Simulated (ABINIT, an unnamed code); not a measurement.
An input for ABINIT 10.8.3 (K2NaAlH6 (Fm-3m)):

```
acell 3*1.0 Angstrom
rprim 
  0.000000000000 4.014033150000 4.014033150000
  4.014033150000 0.000000000000 4.014033150000
  4.014033150000 4.014033150000 0.000000000000
ntypat 4
znucl 19 11 13 1
natom 10
typat 1 1 2 3 4 4 4 4 4 4
xred 
  0.250000000000 0.250000000000 0.250000000000
  0.750000000000 0.750000000000 0.750000000000
  0.500000000000 0.500000000000 0.500000000000
  0.000000000000 0.000000000000 0.000000000000
  0.219525020000 0.780474980000 0.219525020000
  0.219525020000 0.780474980000 0.780474980000
  0.780474980000 0.219525020000 0.780474980000
  0.780474980000 0.219525020000 0.219525020000
  0.780474980000 0.780474980000 0.219525020000
  0.219525020000 0.219525020000 0.780474980000
pp_dirpath "pseudos"
pseudos "K.upf, Na.upf, Al.upf, H.upf"
ecut 38
ngkpt 2 2 2
nshiftk 1
shiftk 0 0 0
kptopt 1
chksymbreak 0
iscf -2
irdden 1
istwfk *1
nband 250
nbdbuf 22
tolwfr 1e-09
nstep 60
prtvol 0
indata_prefix "in"
outdata_prefix "out"
tmpdata_prefix "tmp"
```

```sh
OMP_NUM_THREADS=1 mpirun -n 4 abinit run.abi > log
```

Question: Estimate wall time and host memory on 4 MPI ranks of Arm Neoverse V2, shared host.

It took 2 min; on shared hardware allow 60 s to 4 min. Peak host memory was 0.5 GiB.

[Paths, hosts, dates, memory and timing lines, banners, echoed tables and standing remarks are left out of the program output.]

[Logs are printed without paths, hosts, clocks, repeated set-up lines and the standing remarks that a program may print on its own settings, such as how far it seeks lower states.]

[Runs of the session that timed out or met a known fault of the program may be left out.]

[Hosts, paths, dates, database ids (printed as entryN), source tags and the programs' standing remarks are cut or masked in the printed files.]

[G0W0 gaps are taken among the corrected bands and points alone; a level outside them can change the order at an edge.]

[Where the unnamed code stands beside ABINIT at settings called matched, ABINIT's density can come from a denser mesh and the files from another edition; pairs whose starting gaps differed by over 0.03 eV were left out, so agreement reads better than it is.]
